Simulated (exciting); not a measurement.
# Core excitons at the C K edge of Li2CO3, part 2 of 3

How far do the exchange and direct terms reshape the C K edge of Li2CO3?

exciting sodium; X-ray absorption, core-level Bethe-Salpeter equation, exchange and statically screened direct term, Tamm-Dancoff, all-electron LAPW+lo LDA.

So far. Step 3 (A richer basis for the empty states): Against the first ground state the total energy moves by -5 meV an atom and the gap by 0.00 eV.

### Step 4. Screening, kernels and BSE for C atom 7

The absorber has 3 O at 1.30 Å (trigonal planar, site symmetry -62m).

The input, input.xml:

```
<input>
  <title>Li2CO3</title>
  <structure speciespath="." autormt="false" epslat="1.0e-5">
    <crystal>
      <basevect>8.4221297381 0.0000000000 0.0000000000</basevect>
      <basevect>-4.2110648690 7.2937783071 0.0000000000</basevect>
      <basevect>0.0000000000 0.0000000000 9.6856022774</basevect>
    </crystal>
    <species speciesfile="O.xml" rmt="1.189">
      <atom coord="0.0000000000 0.7089000000 0.7500000000"/>
      <atom coord="0.7089000000 0.7089000000 0.2500000000"/>
      <atom coord="0.7089000000 0.0000000000 0.7500000000"/>
      <atom coord="0.0000000000 0.2911000000 0.2500000000"/>
      <atom coord="0.2911000000 0.2911000000 0.7500000000"/>
      <atom coord="0.2911000000 0.0000000000 0.2500000000"/>
    </species>
    <species speciesfile="C.xml" rmt="1.189">
      <atom coord="0.0000000000 0.0000000000 0.7500000000"/>
      <atom coord="0.0000000000 0.0000000000 0.2500000000"/>
    </species>
    <species speciesfile="Li.xml" rmt="1.724">
      <atom coord="0.3333333333 0.6666666667 0.5000000000"/>
      <atom coord="0.6666666667 0.3333333333 0.0000000000"/>
      <atom coord="0.6666666667 0.3333333333 0.5000000000"/>
      <atom coord="0.3333333333 0.6666666667 0.0000000000"/>
    </species>
  </structure>
  <groundstate do="skip" xctype="LDA_PW" ngridk="4 4 3" rgkmax="6.5" gmaxvr="15" nempty="8" swidth="0.001" maxscl="100" epsengy="1e-5"/>
  <xs xstype="BSE" ngridk="3 3 3" ngridq="3 3 3" vkloff="0.097 0.273 0.493" rgkmax="6.5" nempty="35" gqmax="3" lmaxapwwf="5" lmaxemat="2" broad="0.01654" tevout="true">
    <energywindow intv="9.422 11.039" points="439"/>
    <screening screentype="full" nempty="59"/>
    <BSE xas="true" xasspecies="2" xasatom="1" xasedge="K" bsetype="singlet" nstlxas="1 31"/>
    <qpointset>
      <qpoint>0 0 0</qpoint>
    </qpointset>
    <plan>
      <doonly task="xsgeneigvec"/>
      <doonly task="writepmatxs"/>
      <doonly task="scrgeneigvec"/>
      <doonly task="scrwritepmat"/>
      <doonly task="screen"/>
      <doonly task="scrcoulint"/>
      <doonly task="exccoulint"/>
    </plan>
  </xs>
</input>
```

The input, input.xml for the last start (plan only):

```
  <plan>
    <doonly task="bse"/>
  </plan>
```

The run is started by

```bash
$ OMP_NUM_THREADS=1 mpirun -n 2 exciting
$ OMP_NUM_THREADS=2 exciting
```

Numbers of over 12 decimals in the logs are rounded to 6 here.

The program printed:

```text
| EXCITING SODIUM started for task xsgeneigvec ( 301)                          =
One-shot GS runs for BSE calculations
One-shot GS runs for k+qmt/2 grids
Info(xsgeneigvec): Generating eigenvectors for Q-point      1
Info(xsgeneigvec): Generation of eigenvectors finished
| EXCITING SODIUM started for task writepmatxs ( 320)                          =
Info(writepmatxs): Momentum matrix elements finished
| EXCITING SODIUM started for task scrgeneigvec ( 401)                         =
One-shot GS runs for BSE calculations
One-shot GS runs for k+qmt/2 grids
Info(xsgeneigvec): Generating eigenvectors for Q-point      1
Using screening GS parameters.
Info(xsgeneigvec): Generation of eigenvectors finished
| EXCITING SODIUM started for task scrwritepmat ( 420)                         =
Info(writepmatxs): Momentum matrix elements finished
Info(scrwritepmat): Momentum matrix elements for screening finished
| EXCITING SODIUM started for task screen ( 430)                               =
Info(screenlauncher): Calculating screening for unshifted q-grid.
Info(screenlauncher): Number of q points:       6
Info(screenlauncher): lowest (partially)  unoccupied state:     29
Info(screenlauncher): highest (partially) occupied state  :     28
Info(screenlauncher): number of occupied states considered:   28
Info(screenlauncher): number of unoccupied states considered:   60
Info(screenlauncher): Starting loop over q-points
Info(screenlauncher): Screening for unshifted q-grid finished
Info(screenlauncher): Screening finished
| EXCITING SODIUM started for task scrcoulint ( 440)                           =
Info(scrcoulintlauncher): Setting up screened Coulomb interaction matrix W.
Info(scrcoulintlauncher): Using momentum transfer vectors from list :   1 to  1
Info(scrcoulintlauncher): Calculating screened Coulomb interaction matrix W
Info(scrcoulintlauncher): Momentum transfer list index: iqmt=  1
Info(scrcoulintlauncher): Momentum transfer: vqmtl=   0.000   0.000   0.000
Info(scrcoulintlauncher): Calculating RR block of W
Info(scrcoulint): Inspecting occupations...
Info(setranges_modxs): Number of non-reduced k-points:       27
Info(setranges_modxs): Number of states considered:       64
Info(setranges_modxs): Number of (partially) occupied states:        2
Info(setranges_modxs): Highest (partially) occupied states:       28
Info(setranges_modxs): Number of (partially) unoccupied states:       36
Info(setranges_modxs): Lowest (partially) unoccupied states:       29
Info(scrcoulint): Selecting transitions...
Info(select_transitions): Inspecting transitions in the  band interval:
  lowest occupied state:   1
  highest occupied state:   2
  lowest unoccupied state:  29
  highest unoccupied state:  59
  Opening gap with a scissor of:      0.000/H      0.000/eV
Info(select_transitions): Number of participating transitions:    1674
Info(scrcoulint): Size of file SCCLI will be about     0.021652 GB
Info(scrcoulint): Using q-grid
Info(scrcoulint): Number of reduced q-points:      6
Info(scrcoulint): Number of non-reduced q-points:     27
Info(scrcoulint): Calculating W(G1,G2,qr) fourier coefficients
Info(scrcoulint): Calculating W matrix elements
Info(scrcoulintlauncher): Screened coulomb interaction finished for iqmt=   1
| EXCITING SODIUM started for task exccoulint ( 441)                           =
Info(exccoulintlauncher): Setting up exchange interaction matrix V.
Info(exccoulintlauncher): Using momentum transfer vectors from list :   1 to  1
Info(exccoulintlauncher):Calculating exchange interaction matrix V
Info(exccoulintlauncher): Momentum transfer list index: iqmt=  1
Info(exccoulintlauncher): Momentum transfer: vqmtl=   0.000   0.000   0.000
Info(exccoulintlauncher): Calculating RR block of V
Info(exccoulint): Inspecting occupations...
Info(setranges_modxs): Number of non-reduced k-points:       27
Info(setranges_modxs): Number of states considered:       64
Info(setranges_modxs): Number of (partially) occupied states:        2
Info(setranges_modxs): Highest (partially) occupied states:       28
Info(setranges_modxs): Number of (partially) unoccupied states:       36
Info(setranges_modxs): Lowest (partially) unoccupied states:       29
Info(exccoulint): Selecting transitions...
Info(select_transitions): Inspecting transitions in the  band interval:
  lowest occupied state:   1
  highest occupied state:   2
  lowest unoccupied state:  29
  highest unoccupied state:  59
  Opening gap with a scissor of:      0.000/H      0.000/eV
Info(select_transitions): Number of participating transitions:    1674
Info(exccoulint): Size of file EXCLI will be about     0.021652 GB
Info(exccoulint): Generating plane wave matrix elements for momentum transfer iqmt=   1
  Timing (in seconds)	   :     461.772
Info(exccoulint): Generating V matrix elements
Info(exccoulint): Zeroing Coulomb potential at G+qmt index:  1
Info(exccoulintlauncher): Exchange interaction finished for iqmt=   1
| EXCITING SODIUM started for task bse ( 445)                                  =
Info(bselauncher): Init time:    0.532832
Info(bselauncher): Setting up and diagonalizing BSE Hamiltonian.
Info(bselauncher): Using momentum transfer vectors from list :   1 to  1
Info(bselauncher): Distributing qmt-points over   1 processes.
Info(bselauncher): BSE type: singlet
Info(bselauncher): Momentum transfer list index: iqmt=  1
Info(bselauncher): Momentum transfer: vqmtl=   0.000   0.000   0.000
Info(bse): Inspecting occupations...
Info(setranges_modxs): Number of non-reduced k-points:       27
Info(setranges_modxs): Number of states considered:       64
Info(setranges_modxs): Number of (partially) occupied states:        2
Info(setranges_modxs): Highest (partially) occupied states:       28
Info(setranges_modxs): Number of (partially) unoccupied states:       36
Info(setranges_modxs): Lowest (partially) unoccupied states:       29
Info(select_transitions): Inspecting transitions in the  band interval:
  lowest occupied state:   1
  highest occupied state:   2
  lowest unoccupied state:  29
  highest unoccupied state:  59
  Opening gap with a scissor of:      0.000/H      0.000/eV
Info(select_transitions): Number of participating transitions:    1674
Info(bse): Selecting transitions...
Info(bse):bsegap (eV):   268.597512
Info(bse): Assembling BSE matrix
  RR/RA blocks of global BSE-Hamiltonian:
  Size of the Hamiltonian:    1674
  Number of k-points:      27
  Distributing matrix to   1 processes
  Local matrix shape   1674 x  1674
Info(bse): max local RAM needed for BSE matrices ~     0.041757 GB
Info(setup_bse_block): Setting up RR part of hamiltonian
Info(setup_bse_block): Singlet spin state
Info(bse): Diagonalizing RR Hamiltonian (TDA)
Info(bse): Invoking Lapack routine ZHEEVR
      1674 eigen solutions found in the interval:
         i1=       1 i2=    1674
Info(bse): Writing excition energies and oscillator strengths to text file.
Info(makespectrum_dist): Making spectrum using formula for coupling with time reversed AR basis.
Info(makespectrum_dist): Using formalism for vanishing momentum transfer.
Info(writederived): Writing quantities derived from the macroscopic dielectric function.
Info(bselauncher): Spectrum finished for iqmt=  1
Info(bselauncher): All done for BSE type singlet
```

It took 26 min on 2 MPI ranks of Arm Neoverse V2, shared host.

Wall time by task: xsgeneigvec 2.1 min, writepmatxs 11 s, scrgeneigvec 2.2 min, scrwritepmat 14 s, screen 5.3 min, scrcoulint 7.8 min, exccoulint 7.8 min, bse 5.5 s.

The C K spectrum of C atom 7 (energy from the Kohn–Sham onset, core level to the lowest empty state found on the meshes used, 268.38 eV; the ground-state mesh sets it, and the shifted mesh has its lowest transition 0.22 eV above it; Im ε scaled to the maximum of the singlet run; cut below the end of the band set):

| E (eV) | isotropic | ε ⊥ c | ε ∥ c |
| --- | --- | --- | --- |
| -8.5 | 0.02 | 0.00 | 0.05 |
| -8.0 | 0.03 | 0.00 | 0.07 |
| -7.5 | 0.04 | 0.00 | 0.11 |
| -7.0 | 0.06 | 0.00 | 0.18 |
| -6.5 | 0.12 | 0.01 | 0.35 |
| -6.0 | 0.29 | 0.01 | 0.87 |
| -5.5 | 0.78 | 0.01 | 2.34 |
| -5.0 | 0.50 | 0.01 | 1.50 |
| -4.5 | 0.18 | 0.01 | 0.53 |
| -4.0 | 0.09 | 0.01 | 0.25 |
| -3.5 | 0.05 | 0.01 | 0.14 |
| -3.0 | 0.04 | 0.01 | 0.09 |
| -2.5 | 0.03 | 0.01 | 0.07 |
| -2.0 | 0.03 | 0.02 | 0.05 |
| -1.5 | 0.03 | 0.02 | 0.05 |
| -1.0 | 0.04 | 0.03 | 0.06 |
| -0.5 | 0.05 | 0.03 | 0.08 |
| 0.0 | 0.05 | 0.04 | 0.06 |
| 0.5 | 0.06 | 0.06 | 0.06 |
| 1.0 | 0.07 | 0.08 | 0.06 |
| 1.5 | 0.09 | 0.13 | 0.03 |
| 2.0 | 0.16 | 0.23 | 0.03 |
| 2.5 | 0.37 | 0.54 | 0.04 |
| 3.0 | 0.80 | 1.17 | 0.06 |
| 3.5 | 0.94 | 1.38 | 0.04 |
| 4.0 | 0.72 | 1.07 | 0.03 |
| 4.5 | 0.32 | 0.45 | 0.04 |
| 5.0 | 0.24 | 0.33 | 0.07 |
| 5.5 | 0.21 | 0.29 | 0.06 |
| 6.0 | 0.19 | 0.26 | 0.05 |
| 6.5 | 0.15 | 0.21 | 0.04 |
| 7.0 | 0.13 | 0.18 | 0.03 |
| 7.5 | 0.11 | 0.15 | 0.03 |
| 8.0 | 0.11 | 0.14 | 0.04 |
| 8.5 | 0.12 | 0.15 | 0.04 |
| 9.0 | 0.11 | 0.14 | 0.04 |
| 9.5 | 0.10 | 0.14 | 0.04 |
| 10.0 | 0.08 | 0.10 | 0.06 |
| 10.5 | 0.07 | 0.07 | 0.06 |
| 11.0 | 0.06 | 0.06 | 0.05 |
| 11.5 | 0.05 | 0.06 | 0.05 |
| 12.0 | 0.06 | 0.07 | 0.04 |
| 12.5 | 0.05 | 0.06 | 0.03 |
| 13.0 | 0.04 | 0.05 | 0.03 |
| 13.5 | 0.04 | 0.04 | 0.04 |
| 14.0 | 0.04 | 0.03 | 0.05 |
| 14.5 | 0.04 | 0.03 | 0.05 |
| 15.0 | 0.04 | 0.03 | 0.08 |
| 15.5 | 0.05 | 0.03 | 0.09 |

Maxima (height): -5.4 eV (0.85) and 3.6 eV (1.00).

The Hamiltonian has 1674 rows. The lowest groups of eigenvalues and the brightest ones, on the scale above (the program counts from the shifted mesh's onset, 0.22 eV higher). Core spinors bring spin-forbidden partners, so dark means forbidden by spin or by symmetry, and the shifted mesh splits states that symmetry would keep together:

| energy (eV) | states within 10 meV | relative strength |
| --- | --- | --- |
| -5.740 | 1 | dark |
| -5.374 | 1 | 1.00 |
| -0.784 | 2 | 0.0019 |
| -0.738 | 2 | dark |
| -0.656 | 2 | 0.0017 |
| -0.625 | 2 | 8.7e-4 |
| 2.928 | 1 | 0.18 |
| 2.977 | 1 | 0.30 |
| 3.064 | 1 | 0.13 |
| 3.726 | 1 | 0.48 |
| 3.741 | 1 | 0.44 |
| 5.020 | 1 | 0.037 |

### Step 5. Independent particles

input.xml: that of step 4 with these lines changed.

```diff
@@ -31,3 +31,3 @@
     <screening screentype="full" nempty="59"/>
-    <BSE xas="true" xasspecies="2" xasatom="1" xasedge="K" bsetype="singlet" nstlxas="1 31"/>
+    <BSE xas="true" xasspecies="2" xasatom="1" xasedge="K" bsetype="IP" nstlxas="1 31"/>
     <qpointset>
@@ -36,9 +36,3 @@
     <plan>
-      <doonly task="xsgeneigvec"/>
-      <doonly task="writepmatxs"/>
-      <doonly task="scrgeneigvec"/>
-      <doonly task="scrwritepmat"/>
-      <doonly task="screen"/>
-      <doonly task="scrcoulint"/>
-      <doonly task="exccoulint"/>
+      <doonly task="bse"/>
     </plan>
```

The run is started by

```bash
$ OMP_NUM_THREADS=2 exciting
```

The program printed:

```text
| EXCITING SODIUM started for task bse ( 445)                                  =
Info(bselauncher): Init time:    0.533395
Info(bselauncher): Setting up and diagonalizing BSE Hamiltonian.
Info(bselauncher): Using momentum transfer vectors from list :   1 to  1
Info(bselauncher): Distributing qmt-points over   1 processes.
Info(bselauncher): BSE type: IP
Info(bselauncher): Momentum transfer list index: iqmt=  1
Info(bselauncher): Momentum transfer: vqmtl=   0.000   0.000   0.000
Info(bse): Inspecting occupations...
Info(setranges_modxs): Number of non-reduced k-points:       27
[...]
highest unoccupied state:  59
  Opening gap with a scissor of:      0.000/H      0.000/eV
Info(select_transitions): Number of participating transitions:    1674
Info(bse): Selecting transitions...
Info(bse):bsegap (eV):   268.597512
Info(bse): IP requested, nothing much to do
Info(bse): Writing excition energies and oscillator strengths to text file.
Info(makespectrum_dist): Making spectrum using formula for coupling with time reversed AR basis.
Info(makespectrum_dist): Using formalism for vanishing momentum transfer.
Info(writederived): Writing quantities derived from the macroscopic dielectric function.
Info(bselauncher): Spectrum finished for iqmt=  1
Info(bselauncher): All done for BSE type IP
```

Run time: 1.5 s. Hardware: 2 threads.

Maxima (height): 0.6 eV (0.28), 1.2 eV (0.32), 2.4 eV (0.31), 12.7 eV (0.50) and 14.3 eV (0.45); 2 lower ones aren't listed. The spectrum differs from the singlet run by 104 % r.m.s. The highest maximum lies at 12.7 eV (0.50), against 3.6 eV (1.00).

### Step 6. Exchange alone

input.xml: that of step 5 with these lines changed.

```diff
@@ -31,3 +31,3 @@
     <screening screentype="full" nempty="59"/>
-    <BSE xas="true" xasspecies="2" xasatom="1" xasedge="K" bsetype="IP" nstlxas="1 31"/>
+    <BSE xas="true" xasspecies="2" xasatom="1" xasedge="K" bsetype="RPA" nstlxas="1 31"/>
     <qpointset>
```

The run is started by

```bash
$ OMP_NUM_THREADS=2 exciting
```

The program printed:

```text
| EXCITING SODIUM started for task bse ( 445)                                  =
Info(bselauncher): Init time:    0.528735
Info(bselauncher): Setting up and diagonalizing BSE Hamiltonian.
Info(bselauncher): Using momentum transfer vectors from list :   1 to  1
Info(bselauncher): Distributing qmt-points over   1 processes.
Info(bselauncher): BSE type: RPA
Info(bselauncher): Momentum transfer list index: iqmt=  1
Info(bselauncher): Momentum transfer: vqmtl=   0.000   0.000   0.000
Info(bse): Inspecting occupations...
Info(setranges_modxs): Number of non-reduced k-points:       27
[...]
Info(setup_bse_block): Setting up RR part of hamiltonian
Info(setup_bse_block): Using RPA approximation
Info(bse): Diagonalizing RR Hamiltonian (TDA)
Info(bse): Invoking Lapack routine ZHEEVR
      1674 eigen solutions found in the interval:
         i1=       1 i2=    1674
Info(bse): Writing excition energies and oscillator strengths to text file.
Info(makespectrum_dist): Making spectrum using formula for coupling with time reversed AR basis.
Info(makespectrum_dist): Using formalism for vanishing momentum transfer.
Info(writederived): Writing quantities derived from the macroscopic dielectric function.
Info(bselauncher): Spectrum finished for iqmt=  1
Info(bselauncher): All done for BSE type RPA
```

Wall time 6 s (2 threads).

Maxima (height): 1.3 eV (0.29), 2.6 eV (0.35), 9.9 eV (0.24), 12.8 eV (0.48) and 14.5 eV (0.51); 1 lower ones aren't listed. The spectrum differs from the independent-particle run by 16 % r.m.s. The highest maximum lies at 14.5 eV (0.51), against 12.7 eV (0.50).

### Step 7. Ground state with other settings

In this try the input is made faulty on purpose, to show what that does.

input.xml: that of step 6 with these lines changed.

```diff
@@ -27,14 +27,3 @@
   </structure>
-  <groundstate do="skip" xctype="LDA_PW" ngridk="4 4 3" rgkmax="6.5" gmaxvr="15" nempty="8" swidth="0.001" maxscl="100" epsengy="1e-5"/>
-  <xs xstype="BSE" ngridk="3 3 3" ngridq="3 3 3" vkloff="0.097 0.273 0.493" rgkmax="6.5" nempty="35" gqmax="3" lmaxapwwf="5" lmaxemat="2" broad="0.01654" tevout="true">
-    <energywindow intv="9.422 11.039" points="439"/>
-    <screening screentype="full" nempty="59"/>
-    <BSE xas="true" xasspecies="2" xasatom="1" xasedge="K" bsetype="RPA" nstlxas="1 31"/>
-    <qpointset>
-      <qpoint>0 0 0</qpoint>
-    </qpointset>
-    <plan>
-      <doonly task="bse"/>
-    </plan>
-  </xs>
+  <groundstate do="fromscratch" xctype="LDA_PW" ngridk="4 4 3" rgkmax="4.5" gmaxvr="14" nempty="8" swidth="0.001" maxscl="100" epsengy="1e-5"/>
 </input>
```

The input, SPECIES.xml, added lines:

```
<lo l="L">  <!-- L = 0, 1, 2 -->
  <wf matchingOrder="0" trialEnergy="0.1500" searchE="false"/>
  <wf matchingOrder="1" trialEnergy="0.1500" searchE="false"/>
  <wf matchingOrder="0" trialEnergy="0.9000" searchE="false"/>
</lo>
```

The run is started by

```bash
$ OMP_NUM_THREADS=1 mpirun -n 2 exciting
```

The program printed:

```text
EXCITING SODIUM started
********************************************************************************
* Ground-state run starting from atomic densities                              *
********************************************************************************
+ Starting initialization                                                      +
[... lattice and species ...]
 Spin treatment                             :    spin-unpolarised
 Number of Bravais lattice symmetries       :      24
[...]
valence-band maximum at    3      0.5000  0.0000  0.0000
     conduction-band minimum at    1      0.0000  0.0000  0.0000
+ Self-consistent loop stopped                                                 +
 STATE.OUT is written
********************************************************************************
* Groundstate module stopped                                                   *
********************************************************************************
 Total time spent (seconds)                 :        68.17
| EXCITING SODIUM stopped                                                      =
[key lines of the parts left out:]
Total energy                               :      -554.00475051
Fermi energy                               :         0.20181075
```

Wall time 69 s (2 MPI ranks).

Against the second ground state the total energy moves by 1195 meV an atom and the gap by 0.02 eV.

[end of part 2 of 3]

[Banner, clock and machine lines of the logs are left out without a mark of their own.]

[Logs are printed without paths, hosts, clocks, repeated set-up lines and the standing remarks that a program may print on its own settings, such as how far it seeks lower states.]

[Hosts, paths, dates, database ids (printed as entryN), source tags and the programs' standing remarks are cut or masked in the printed files.]
